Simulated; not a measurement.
## LiF (Griceite, Fm-3m): ε0 against volume, fitted and tested on a withheld row

System: LiF (Griceite, Fm-3m), 1 Li and 1 F in the cell. From the study “LiF (Griceite, Fm-3m): zone-centre modes under pressure”.

Method: DFT PBE, scalar-relativistic, plane waves, PAW; PAW set soft_1. Settings shared by all rows: cutoff 420 eV. Only the zone centre was solved, so an instability at another wavevector cannot show here.

Each row is one cell with its response, relaxed at fixed volume as far as symmetry leaves anything free; energies are extrapolated to zero smearing, and E0 is that at rest; shape and atoms are relaxed in each cell where symmetry leaves them free.

Results; the value marked ? is withheld:

| volume (Å³/atom) | ε0 |
| --- | --- |
| 7.5691 | 7.583 |
| 7.7373 | 8.104 |
| 7.9055 | 8.695 |
| 8.0737 | 9.377 |
| 8.2419 | 10.168 |
| 8.326 | 10.612 |
| 8.4101 | ? |
| 8.5783 | 12.203 |
| 8.7465 | 13.538 |
| 8.9147 | 15.187 |

Q: Fit the rows given and predict the ε0 at volume = 8.4101 Å³/atom.

**Law.** No simple law fixes how ε0 follows the volume; over a few percent its logarithm is smooth, so a cubic in u = ln(V/8.326) is fitted. In symbols, ln ε0 = c0 + c1 u + c2 u² + c3 u³.

**Fit.** Least squares on 9 rows gives c0 = 2.36165, c1 = 4.33693, c2 = 11.2861 and c3 = 29.1617.

| volume (Å³/atom) | ln ε0 | computed | fit | computed − fit |
| --- | --- | --- | --- | --- |
| 7.5691 | 2.0259 | 7.583 | 7.5805 | 0.0025 |
| 7.7373 | 2.0924 | 8.104 | 8.1077 | -0.0037 |
| 7.9055 | 2.1627 | 8.695 | 8.6984 | -0.0034 |
| 8.0737 | 2.2383 | 9.377 | 9.3749 | 0.0021 |
| 8.2419 | 2.3192 | 10.168 | 10.1630 | 0.0050 |
| 8.326 | 2.3620 | 10.612 | 10.6084 | 0.0036 |
| 8.5783 | 2.5017 | 12.203 | 12.2063 | -0.0033 |
| 8.7465 | 2.6055 | 13.538 | 13.5477 | -0.0097 |
| 8.9147 | 2.7204 | 15.187 | 15.1791 | 0.0079 |

At u = 0 the slope d ln ε0 / d ln V is 4.34, so ε0 rises as the cell expands.

**Prediction.** At volume = 8.4101 Å³/atom, the fit gives ln ε0 = 2.4064, so the law predicts 11.0940. The computed value is 11.096, 0.0020 above the prediction (under 0.1 % of it). The row lies between fitted rows, so this is an interpolation.

Measured cost of this study's runs, whether or not they are used above (PBE, LiF, 2 atoms, cutoff 420 eV), all on 4 threads of Intel Xeon Platinum 8375C at 2.90GHz (Ice Lake), shared host:

| run | k-mesh | runs | wall time |
| --- | --- | --- | --- |
| cell relaxation | 10×10×10 | 1 | 1.6 s |
| cell relaxation | 12×12×12 | 1 | 1.2 s |
| DFPT phonons and Raman tensors | 12×12×12 | 1 | 28 s |
| SCF | 12×12×12 | 9 | 0.33 to 0.49 s each |
| DFPT phonons | 12×12×12 | 9 | 2.7 to 3.5 s each |

[Hosts, paths, dates, database ids (printed as entryN), source tags and the programs' standing remarks are cut or masked in the printed files.]
